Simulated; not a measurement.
# InP (F-43m) under biaxial strain in the (111) plane, part 2 of 3

Wanted: the shifts of the zone-centre modes of InP (F-43m) with strain.

DFT PBE, scalar-relativistic, plane waves, PAW; PAW set soft_1.

So far. Step 4 (Tight relaxation): The forces vanish by symmetry and the pressure is 0.007 GPa, within the tolerances set. The cell now holds 26.46 Å³/atom.

The database entry behind the starting cell differs from later determinations by our own check (0.1 to 0.3 % short, probably kX units), so it need not match the best structure at ambient conditions.

In doubt: the program warns that the response may not be converged on this k-mesh (steps 5, 7), which bears on the force constants and all frequencies.

**5. Zone-centre response at rest**

The modes at rest are the reference of the series, and the response to a field gives the dielectric tensor and the Born charges.

The input, input.yaml:

```yaml
crystal:
  lattice:
    - [0.0, 2.9798598427, 2.9798598427]
    - [2.9798598427, 0.0, 2.9798598427]
    - [2.9798598427, 2.9798598427, 0.0]
  atoms:
    - { symbol: P, position: [0.75, 0.75, 0.75] }
    - { symbol: In, position: [0.0, 0.0, 0.0] }
kpoints:
  mp_grid: { grid: [20, 20, 20] }
hamiltonian:
  xc: pbe
  pseudopotentials: { kind: paw, paw: { folder: soft_1 } }
scf:
  occupations: { method: fixed }
output:
  eigenvalues: true
phonons:
  method: dfpt
  dielectric: true
  rigid_motions: translations
```

Launch:

```
$ dft run input.yaml --threads 4 --pin off --max-ram 10240MiB --backend cpu --events-out ev --progress --plain --runs-dir out
```

Numbers of over 12 decimals in the logs are rounded to 6 here.

Log:

```text
[...]
Crystal: 2 atoms, lattice volume = 52.920 Å³
Basis set: ecut = 420 eV, 1037 PW (Γ), exchange–correlation on 60×60×60 points (8 copies of the dense FFT grid, shifted against one another)
Bands: 13, of which v1, the nominal top of the filled ones, is band 9 counted from 1 (8 counted from 0)
Symmetry: 24 space group operations
k-points: 1166 of 8000 (irreducible under 4 space group operations, time reversal used)
[...]
SCF iter   1: F=—  HF=-6354.283949 eV  |F-HF|=—  |Δ(HF+E_count)|=         —  Δρ=3.29e-2  dr2=8.34e-1  ethr=3.10e-3  ⟨swp⟩=5.0  Hψ=81772  notcnv=0  defer=2212
[...]
SCF iter   8: F=-6354.076963 eV  HF=-6354.076963 eV  |F-HF|=3.27e-11  |Δ(HF+E_count)|=   1.91e-9  Δρ=3.56e-7  dr2=5.94e-11  ethr=1.00e-12  ⟨swp⟩=9.4  Hψ=123081  notcnv=0
SCF 1 converged in 8 iterations: F = -6354.076963 eV  dr2 = 5.94e-11
[...]
NSCF: frozen V_eff on 1 k-points
DFPT response loops at Γ: preconditioner auto → none (the input reference at scf.mixing.eps_inf says where Resta's filter doesn't serve); β = 0.50; Broyden in place of MSR1
── the response to a field inside a basis, on 22×22×22 k-points: an SCF that follows is theirs, and a resumed run solves both again ──
Bands: 10, of which v1, the nominal top of the filled ones, is band 9 counted from 1 (8 counted from 0)
k-points: 1012
[...]
Eigensolver: Dense (1012 Hₖ)
SCF iter   1: F=—  HF=-6354.074788 eV  |F-HF|=—  |Δ(HF+E_count)|=         —  Δρ=1.17e-4  dr2=1.18e-6  ethr=1.00e-1
[...]
SCF iter   3: F=-6354.074790 eV  HF=-6354.074790 eV  |F-HF|=2.07e-8  |Δ(HF+E_count)|=   6.34e-7  Δρ=1.14e-5  dr2=4.10e-8  ethr=1.94e-9
SCF 1 converged in 3 iterations: F = -6354.074790 eV  dr2 = 4.10e-8
[...]
WARN: field response: ε∞ stands inside a basis, on 22×22×22 points; the force constants stand on the 20×20×20 k-mesh, whose period is 10.49 times the interband length at k = (0.0000, 0.0000, 0.0000), direct gap 0.441 eV, under 14: take them and everything formed from them as unconverged, and compare with a denser kpoints.mp_grid
SCF converged after 8 iterations
Free energy (F): -6354.076963 eV
[...]
Internal energy: -6354.076963 eV  (E = F + TS)
E sigma→0 (E₀):  -6354.076963 eV
Fermi energy:    6.408152 eV
[...]
--- Band table (eV; the first three rows and the last of 1166) ---
  k-point 0: bands = [... 5 lower, -4.7771, 6.4082, 6.4082, 6.4082, 6.8490, 10.4955, 10.4955, 10.4955]
  k-point 1: bands = [... 5 lower, -4.7504, 5.9197, 6.3781, 6.3781, 7.2581, 10.4944, 10.5422, 10.5422]
  k-point 2: bands = [... 5 lower, -4.6712, 5.2211, 6.2946, 6.2946, 7.7038, 10.5389, 10.6703, 10.6703]
  k-point 1165: bands = [... 5 lower, -2.5529, 1.0107, 3.6611, 3.7166, 10.5832, 10.6937, 11.8510, 12.6141]
--- Phonons (Γ-DFPT): 2 representative perturbations + reference, on 1166 of 8000 k-points (Σ response iterations 6) ---
  k mesh reduced under 4 symmetry operations, with k and −k counted as one. Each operation leaves every solved perturbation unchanged. A smaller set is not considered because the run solves the response to a homogeneous field
  ASR residual: 9.768e-5 → 0.000e0 eV/Å²; symmetrization residual: 1.412e-6 eV/Å²
  ASR residual per site (eV/Å²): 9.77e-5 4.89e-5
  Γ frequencies (cm⁻¹): 0.00 0.00 0.00 284.13 284.13 284.13
  ε∞ (high-frequency dielectric tensor):
       11.879262     0.000000    -0.000000
        0.000000    11.879262     0.000000
       -0.000000     0.000000    11.879262
  ε⁰ (static dielectric tensor: ions relaxed, cell fixed):
       15.081916    -0.000000    -0.000000
       -0.000000    15.081916     0.000000
       -0.000000     0.000000    15.081916
  ε⁰ − ε∞ (ionic part):
        3.202653    -0.000000    -0.000000
       -0.000000     3.202653     0.000000
       -0.000000     0.000000     3.202653
  softest optical mode at Γ: 284.13 cm⁻¹; the repairs (sum rule, projections) moved no ω² at Γ by more than (0.97 cm⁻¹)²
  Born effective charges Z* (e; rows j = field, columns β = displacement):
    site 0:
        -2.60435    0.00000    0.00000
         0.00000   -2.60435   -0.00000
         0.00000   -0.00000   -2.60435
    site 1:
         2.60435   -0.00000   -0.00000
        -0.00000    2.60435    0.00000
        -0.00000    0.00000    2.60435
  Z* charge neutrality: 2.144e-4 e pre-enforcement
  solved inside a basis spanned on kpoints, on 22×22×22 k-points transformed towards the longest dipole: ε∞ is read to err by 3.6e-2, Z* by 1.4e-2 e (field_mesh: kpoints solves on kpoints); Z* is corrected for what the basis lacks
  optical modes at Γ without the LO–TO term, one row a degenerate level:
      ω (cm⁻¹)  modes    IR ((D/Å)²/amu)
        284.13      3            19.2447
  optical modes at Γ + LO–TO along q̂ = [1.0000, 0.0000, 0.0000]:
      ω (cm⁻¹)  modes    IR ((D/Å)²/amu)
        284.13      2            12.8298
        320.14      1             6.4149
  optical modes at Γ + LO–TO along q̂ = [0.0000, 1.0000, 0.0000]:
      ω (cm⁻¹)  modes    IR ((D/Å)²/amu)
        284.13      2            12.8298
        320.14      1             6.4149
  optical modes at Γ + LO–TO along q̂ = [0.0000, 0.0000, 1.0000]:
      ω (cm⁻¹)  modes    IR ((D/Å)²/amu)
        284.13      2            12.8298
        320.14      1             6.4149
```

It took 2.5 min on 4 threads of Arm Neoverse V1, shared host; peak memory 3.1 GiB; 9.6 min of CPU time.

Reading the cycles: dr2 is the Hartree energy of the density residual (eV), the measure of convergence; HF is the Harris–Foulkes estimate of the energy, which meets the free energy F at convergence.

Numbers from this step:

- sum-rule residual before enforcement: 9.77e-5 eV/Å²
- miss of the charge sum rule: 2.14e-4 e
- estimated error of the dielectric tensor: 0.03636
- estimated error of the Born charges: 0.01377 e
- point group: -43m
- highest optical mode at the zone centre (no LO-TO term): 284.1 cm⁻¹
- lowest optical zone-centre mode: 284.1 cm⁻¹
- mean high-frequency dielectric constant: 11.88
- largest Born charge (third of the trace): -2.604 e
- mean static dielectric constant: 15.08
- top of the zone-centre spectrum with the field: 320.1 cm⁻¹

Without the LO-TO term. Patterns of degenerate modes are one choice out of their space. Modes at Γ, with each element's share of the kinetic energy:

```csv
mode,frequency (cm⁻¹),symmetry,P %,In %
1,0.0,acoustic,21,79
2,0.0,acoustic,21,79
3,0.0,acoustic,21,79
4,284.1,T2,79,21
5,284.1,T2,79,21
6,284.1,T2,79,21
```

Displacements in mode 6 (284.1 cm⁻¹), the largest set to 1:
```
P1   0.00  1.00  0.00
In2  0.00 -0.27  0.00
```

Optical modes at the zone centre, without and with the macroscopic field of the longitudinal modes; each column is sorted by frequency, so a row need not hold one and the same mode. Modes with and without the field, by row:

```csv
rank among optical modes,no field (cm⁻¹),"q along (1, 0, 0) (cm⁻¹)"
1,284.1,284.1
2,284.1,284.1
3,284.1,320.1
```

Born charge (rows field, columns displacement) (e), principal values of the symmetric part by kind of site:

```csv
atom,atoms with these values,low,middle,high,mean
P1,1,-2.60,-2.60,-2.60,-2.60
In2,1,2.60,2.60,2.60,2.60
```

In full for In2:

```
2.60 0.00 0.00
0.00 2.60 0.00
0.00 0.00 2.60
```

High-frequency dielectric tensor:

```
11.88  0.00  0.00
 0.00 11.88  0.00
 0.00  0.00 11.88
```

Static dielectric tensor (ions relaxed, fixed cell):

```
15.08  0.00  0.00
 0.00 15.08  0.00
 0.00  0.00 15.08
```

Transverse modes. Lines of the infrared spectrum (strongest = 100):

```csv
position (cm⁻¹),label,relative intensity
284,T2,100
```

Before it was imposed, the acoustic sum rule was missed by 9.8e-5 eV/Å² and the charge sum rule by 2.1e-4 e. Small misses are needed for a sound result but don't prove that mesh and cutoff are converged. The lowest optical mode is real, 284 cm⁻¹.

The log warns of the k mesh: “the force constants stand on the 20×20×20 k-mesh, whose period is 10.49 times the interband length at k = (0.0000, 0.0000, 0.0000), direct gap 0.441 eV, under 14: take them and everything formed from them as unconverged”. So the frequencies of this run count as unconverged too.

**6. A member of the series: biaxial strain of -2 % in the (111) plane**

The cell takes a biaxial strain of -2 % in the (111) plane. The strained lengths are held, while the rest of the cell and the atoms relax.

The input, input.yaml:

```yaml
crystal:
  lattice:
    - [0.0510908219, 2.9713534678, 2.9713534678]
    - [2.9713534678, 0.0510908219, 2.9713534678]
    - [2.9713534678, 2.9713534678, 0.0510908219]
  atoms:
    - { symbol: P, position: [0.7508450499, 0.7508450499, 0.7508450499] }
    - { symbol: In, position: [-0.0008450499, -0.0008450499, -0.0008450499] }
  conventional_axes: [[-1, 1, 0], [0, -1, 1], [1, 1, 1]]
kpoints:
  mp_grid: { grid: [20, 20, 20] }
hamiltonian:
  xc: pbe
  pseudopotentials: { kind: paw, paw: { folder: soft_1 } }
scf:
  occupations: { method: gaussian, width: 0.02 }
output:
  forces: true
  stress: true
  eigenvalues: true
relax:
  adjacent_minimum: "off"
  f_tol: 0.001
  max_steps: 60
  cell: { stress_tol: 0.01, fix: [a, b, gamma] }
```

Log:

```text
[...]
Crystal: 2 atoms, lattice volume = 51.115 Å³
Basis set: ecut = 420 eV, 977 PW (Γ), exchange–correlation on 60×60×60 points (8 copies of the dense FFT grid, shifted against one another)
Bands: 13, of which v1, the nominal top of the filled ones, is band 9 counted from 1 (8 counted from 0)
Symmetry: 6 space group operations
[...]
k-points: 781 of 8000 (time reversal used)
[...]
k-point 780: bands = [... 5 lower, -3.0607, 1.0668, 5.9470, 5.9470, 8.4822, 11.7214, 11.7214, 13.8181]
--- Relaxed structure (3 steps of the walk, 3 accepted, 1 SCFs on fresh bases) ---
[...]
cell:  # Å, volume = 51.4131 Å³
    - [0.062752, 2.983015, 2.983015]
    - [2.983015, 0.062752, 2.983015]
    - [2.983015, 2.983015, 0.062752]
  atoms:
    - { symbol: P, position: [0.751738, 0.751738, 0.751738] }
    - { symbol: In, position: [-0.00173812, -0.00173812, -0.00173812] }
[key lines of the parts left out:]
SCF converged after 6 iterations
Free energy (F): -6354.059230 eV
Fermi energy:    7.085063 eV
P = ⅓ Tr σ = 1.8338 GPa (18.338 kbar)
```

The job ended after 59 s (4 threads; peak memory 0.92 GiB).

The steps of the relaxation:

```csv
step,energy less that of the first step (eV),largest force component (eV/Å),pressure (GPa),volume (Å³)
1,0.0000,0.0561,2.27,51.11
2,-0.0012,0.0074,1.75,51.48
3,-0.0013,0.0005,1.83,51.41
4*,-0.0013,0.0005,1.83,51.41
```

Relaxation steps marked * repeat the geometry before them on a plane-wave basis chosen anew for their cell, so energy and pressure can jump there.

The run keeps the 6 symmetry operations that it works with, so distortions that break them were not tested.

```csv
"conventional cell, symmetrised",before,after,change
a (Å),4.130,4.130,+0.0 %
b (Å),4.130,4.130,+0.0 %
c (Å),10.382,10.442,+0.6 %
volume (Å³/atom),25.56,25.71,+0.6 %
```

Final coordinates:

```
P In
1.0
     0.06275    2.98301    2.98301
     2.98301    0.06275    2.98301
     2.98301    2.98301    0.06275
P In
1 1
Direct
  0.75174 0.75174 0.75174
  0.99826 0.99826 0.99826
```

Numbers from this step:

- pressure: 1.834 GPa
- gap on the k-mesh: 0.5039 eV
- volume per atom: 25.71 Å³

The largest force component left is 0.49 meV/Å.

**7. Zone-centre modes of the member: biaxial strain of -2 % in the (111) plane**

The zone-centre modes follow for biaxial strain of -2 % in the (111) plane, with the response to a field.

input.yaml, the sections that differ from step 6:

```yaml
crystal:
  lattice:
    - [0.0627522135, 2.9830148594, 2.9830148594]
    - [2.9830148594, 0.0627522135, 2.9830148594]
    - [2.9830148594, 2.9830148594, 0.0627522135]
  atoms:
    - { symbol: P, position: [0.7517381155, 0.7517381155, 0.7517381155] }
    - { symbol: In, position: [-0.0017381155, -0.0017381155, -0.0017381155] }
scf:
  occupations: { method: fixed }
output:
  eigenvalues: true
phonons:
  method: dfpt
  dielectric: true
  rigid_motions: translations
# kpoints, hamiltonian: as in step 6
# relax: removed
```

Log:

```text
[...]
Crystal: 2 atoms, lattice volume = 51.413 Å³
Basis set: ecut = 420 eV, 977 PW (Γ), exchange–correlation on 60×60×60 points (8 copies of the dense FFT grid, shifted against one another)
Bands: 13, of which v1, the nominal top of the filled ones, is band 9 counted from 1 (8 counted from 0)
Symmetry: 6 space group operations
k-points: 2112 of 8000 (irreducible under 2 space group operations, time reversal used)
[...]
SCF iter   1: F=—  HF=-6354.278256 eV  |F-HF|=—  |Δ(HF+E_count)|=         —  Δρ=3.40e-2  dr2=8.61e-1  ethr=3.10e-3  ⟨swp⟩=5.0  Hψ=148142  notcnv=0  defer=4060
[...]
SCF iter   9: F=-6354.059230 eV  HF=-6354.059230 eV  |F-HF|=1.46e-11  |Δ(HF+E_count)|=  3.02e-10  Δρ=2.74e-7  dr2=3.91e-11  ethr=1.00e-12  ⟨swp⟩=10.5  Hψ=208529  notcnv=0
SCF 1 converged in 9 iterations: F = -6354.059230 eV  dr2 = 3.91e-11
[...]
Bands: 10, of which v1, the nominal top of the filled ones, is band 9 counted from 1 (8 counted from 0)
k-points: 1012
[...]
Eigensolver: Dense (1012 Hₖ)
SCF iter   1: F=—  HF=-6354.056784 eV  |F-HF|=—  |Δ(HF+E_count)|=         —  Δρ=1.21e-4  dr2=1.25e-6  ethr=1.00e-1
[...]
SCF iter   3: F=-6354.056787 eV  HF=-6354.056787 eV  |F-HF|=2.42e-8  |Δ(HF+E_count)|=   9.18e-7  Δρ=1.16e-5  dr2=4.82e-8  ethr=2.09e-9
SCF 1 converged in 3 iterations: F = -6354.056787 eV  dr2 = 4.82e-8
[...]
SCF converged after 9 iterations
Free energy (F): -6354.059230 eV
[...]
Internal energy: -6354.059230 eV  (E = F + TS)
E sigma→0 (E₀):  -6354.059230 eV
Fermi energy:    6.832824 eV
[...]
--- Band table (eV; the first three rows and the last of 2112) ---
  k-point 0: bands = [... 5 lower, -4.6096, 6.6158, 6.8328, 6.8328, 7.3367, 10.6651, 10.9684, 10.9684]
  k-point 1: bands = [... 5 lower, -4.5812, 6.3279, 6.6264, 6.7999, 7.7097, 10.7235, 10.9599, 11.0157]
  k-point 2: bands = [... 5 lower, -4.4966, 5.6364, 6.5274, 6.7087, 8.1301, 10.8781, 10.9931, 11.1439]
  k-point 2111: bands = [... 5 lower, -3.0607, 1.0668, 5.9470, 5.9470, 8.4822, 11.7214, 11.7214, 13.8181]
[...]
ASR residual: 3.194e-5 → 0.000e0 eV/Å²; symmetrization residual: 6.476e-7 eV/Å²
  ASR residual per site (eV/Å²): 1.98e-5 3.19e-5
  Γ frequencies (cm⁻¹): 0.00 0.00 0.00 291.19 296.46 296.46
  ε∞ (high-frequency dielectric tensor):
       11.378178     0.111783     0.111783
        0.111783    11.378178     0.111783
        0.111783     0.111783    11.378178
  ε⁰ (static dielectric tensor: ions relaxed, cell fixed):
       14.351872     0.253543     0.253543
        0.253543    14.351872     0.253543
        0.253543     0.253543    14.351872
  ε⁰ − ε∞ (ionic part):
        2.973694     0.141760     0.141760
        0.141760     2.973694     0.141760
        0.141760     0.141760     2.973694
[...]
Born effective charges Z* (e; rows j = field, columns β = displacement):
    site 0:
        -2.56349   -0.04484   -0.04484
        -0.04484   -2.56349   -0.04484
        -0.04484   -0.04484   -2.56349
    site 1:
         2.56349    0.04484    0.04484
         0.04484    2.56349    0.04484
         0.04484    0.04484    2.56349
  Z* charge neutrality: 1.830e-4 e pre-enforcement
[...]
optical modes at Γ without the LO–TO term, one row a degenerate level:
      ω (cm⁻¹)  modes    IR ((D/Å)²/amu)
        291.19      1             6.6577
        296.46      2            11.9993
  optical modes at Γ + LO–TO along q̂ = [1.0000, 0.0000, 0.0000]:
      ω (cm⁻¹)  modes    IR ((D/Å)²/amu)
        292.92      1             6.4615
        296.46      1             5.9996
        330.98      1             6.1958
  optical modes at Γ + LO–TO along q̂ = [0.0000, 1.0000, 0.0000]:
      ω (cm⁻¹)  modes    IR ((D/Å)²/amu)
        292.92      1             6.4615
        296.46      1             5.9996
        330.98      1             6.1958
  optical modes at Γ + LO–TO along q̂ = [0.0000, 0.0000, 1.0000]:
      ω (cm⁻¹)  modes    IR ((D/Å)²/amu)
        292.92      1             6.4615
        296.46      1             5.9996
        330.98      1             6.1958
```

The job ended after 3.8 min (4 threads; peak memory 4.6 GiB).

This step gave:

```yaml
sum_rule_residual_before_enforcement: 3.19e-5 eV/Å²
miss_of_the_charge_sum_rule: 1.83e-4 e
estimated_error_of_the_dielectric_tensor: 0.03523
estimated_error_of_the_born_charges: 0.01374 e
point_group: 3m
highest_optical_mode_at_the_zone_centre_no_lo_to_term: 296.5 cm⁻¹
lowest_optical_zone_centre_mode: 291.2 cm⁻¹
mean_high_frequency_dielectric_constant: 11.38
largest_born_charge_third_of_the_trace: -2.563 e
mean_static_dielectric_constant: 14.35
top_of_the_zone_centre_spectrum_with_the_field: 331.0 cm⁻¹
```

Without the LO-TO term. Patterns of degenerate modes are one choice out of their space. The modes at Γ (shares of kinetic energy by element, %):

```csv
mode,frequency (cm⁻¹),symmetry,P %,In %
1,0.0,acoustic,21,79
2,0.0,acoustic,21,79
3,0.0,acoustic,21,79
4,291.2,A1,79,21
5,296.5,E,79,21
6,296.5,E,79,21
```

Transverse modes. Lines of the infrared spectrum (strongest = 100):

```csv
position (cm⁻¹),label,relative intensity
291,A1,55
296,E,100
```

Without the LO-TO term the lowest optical mode is real, 291 cm⁻¹, and the highest lies at 296.5 cm⁻¹.

The log warns of the k mesh: “the force constants stand on the 20×20×20 k-mesh, whose period is 11.01 times the interband length at k = (0.0000, 0.0000, 0.0000), direct gap 0.504 eV, under 14: take them and everything formed from them as unconverged”. So the frequencies of this run count as unconverged too.

**8. Relaxation of a member: biaxial strain of +3 % in the (111) plane**

The cell takes a biaxial strain of +3 % in the (111) plane. The strained lengths are held, while the rest of the cell and the atoms relax.

The input, input.yaml:

```yaml
crystal:
  lattice:
    - [-0.0806914978, 2.9885641402, 2.9885641402]
    - [2.9885641402, -0.0806914978, 2.9885641402]
    - [2.9885641402, 2.9885641402, -0.0806914978]
  atoms:
    - { symbol: P, position: [0.7484462989, 0.7484462989, 0.7484462989] }
    - { symbol: In, position: [0.0015537011, 0.0015537011, 0.0015537011] }
  conventional_axes: [[-1, 1, 0], [0, -1, 1], [1, 1, 1]]
kpoints:
  mp_grid: { grid: [20, 20, 20] }
hamiltonian:
  xc: pbe
  pseudopotentials: { kind: paw, paw: { folder: soft_1 } }
scf:
  occupations: { method: gaussian, width: 0.02 }
output:
  forces: true
  stress: true
  eigenvalues: true
relax:
  adjacent_minimum: "off"
  f_tol: 0.001
  max_steps: 60
  cell: { stress_tol: 0.01, fix: [a, b, gamma] }
```

Log:

```text
[...]
Crystal: 2 atoms, lattice volume = 55.546 Å³
Basis set: ecut = 420 eV, 1061 PW (Γ), exchange–correlation on 60×60×60 points (8 copies of the dense FFT grid, shifted against one another)
Bands: 13, of which v1, the nominal top of the filled ones, is band 9 counted from 1 (8 counted from 0)
Symmetry: 6 space group operations
[...]
k-points: 781 of 8000 (time reversal used)
[...]
k-point 780: bands = [... 5 lower, -3.4395, 0.7207, 4.9052, 4.9052, 6.8352, 10.4894, 10.4894, 12.7508]
--- Relaxed structure (3 steps of the walk, 3 accepted, 1 SCFs on fresh bases) ---
[...]
cell:  # Å, volume = 55.2654 Å³
    - [-0.090634, 2.978621, 2.978621]
    - [2.978621, -0.090634, 2.978621]
    - [2.978621, 2.978621, -0.090634]
  atoms:
    - { symbol: P, position: [0.747738, 0.747738, 0.747738] }
    - { symbol: In, position: [0.00226178, 0.00226178, 0.00226178] }
[key lines of the parts left out:]
SCF converged after 6 iterations
Free energy (F): -6354.041121 eV
Fermi energy:    6.072117 eV
P = ⅓ Tr σ = -2.3041 GPa (-23.041 kbar)
```

Elapsed: 60 s, on 4 threads; peak memory 0.96 GiB.

Step by step:

```csv
step,energy less that of the first step (eV),largest force component (eV/Å),pressure (GPa),volume (Å³)
1,0.0000,0.0320,-2.52,55.55
2,-0.0006,0.0153,-2.23,55.16
3,-0.0007,0.0008,-2.30,55.27
4*,-0.0007,0.0008,-2.30,55.27
```

Relaxation steps marked * repeat the geometry before them on a plane-wave basis chosen anew for their cell, so energy and pressure can jump there.

Forces are held to the 6 operations that the run works with; a distortion that breaks them can't arise in this run.

```csv
"conventional cell, symmetrised",before,after,change
a (Å),4.341,4.341,-0.0 %
b (Å),4.341,4.341,-0.0 %
c (Å),10.213,10.161,-0.5 %
volume (Å³/atom),27.77,27.63,-0.5 %
```

The relaxed structure:

```xyz
2
Lattice="-0.0906 2.9786 2.9786 2.9786 -0.0906 2.9786 2.9786 2.9786 -0.0906" Properties=species:S:1:pos:R:3 pbc="T T T"
P     4.3867    4.3867    4.3867
In    0.0133    0.0133    0.0133
```

This step gave:

```yaml
pressure: -2.304 GPa
volume_per_atom: 27.63 Å³
gap_on_the_k_mesh: 0.1562 eV
```

The largest force component left is 0.83 meV/Å.

[end of part 2 of 3]

[Logs are printed without paths, hosts, clocks, repeated set-up lines and the standing remarks that a program may print on its own settings, such as how far it seeks lower states.]

[Hosts, paths, dates, database ids (printed as entryN), source tags and the programs' standing remarks are cut or masked in the printed files.]
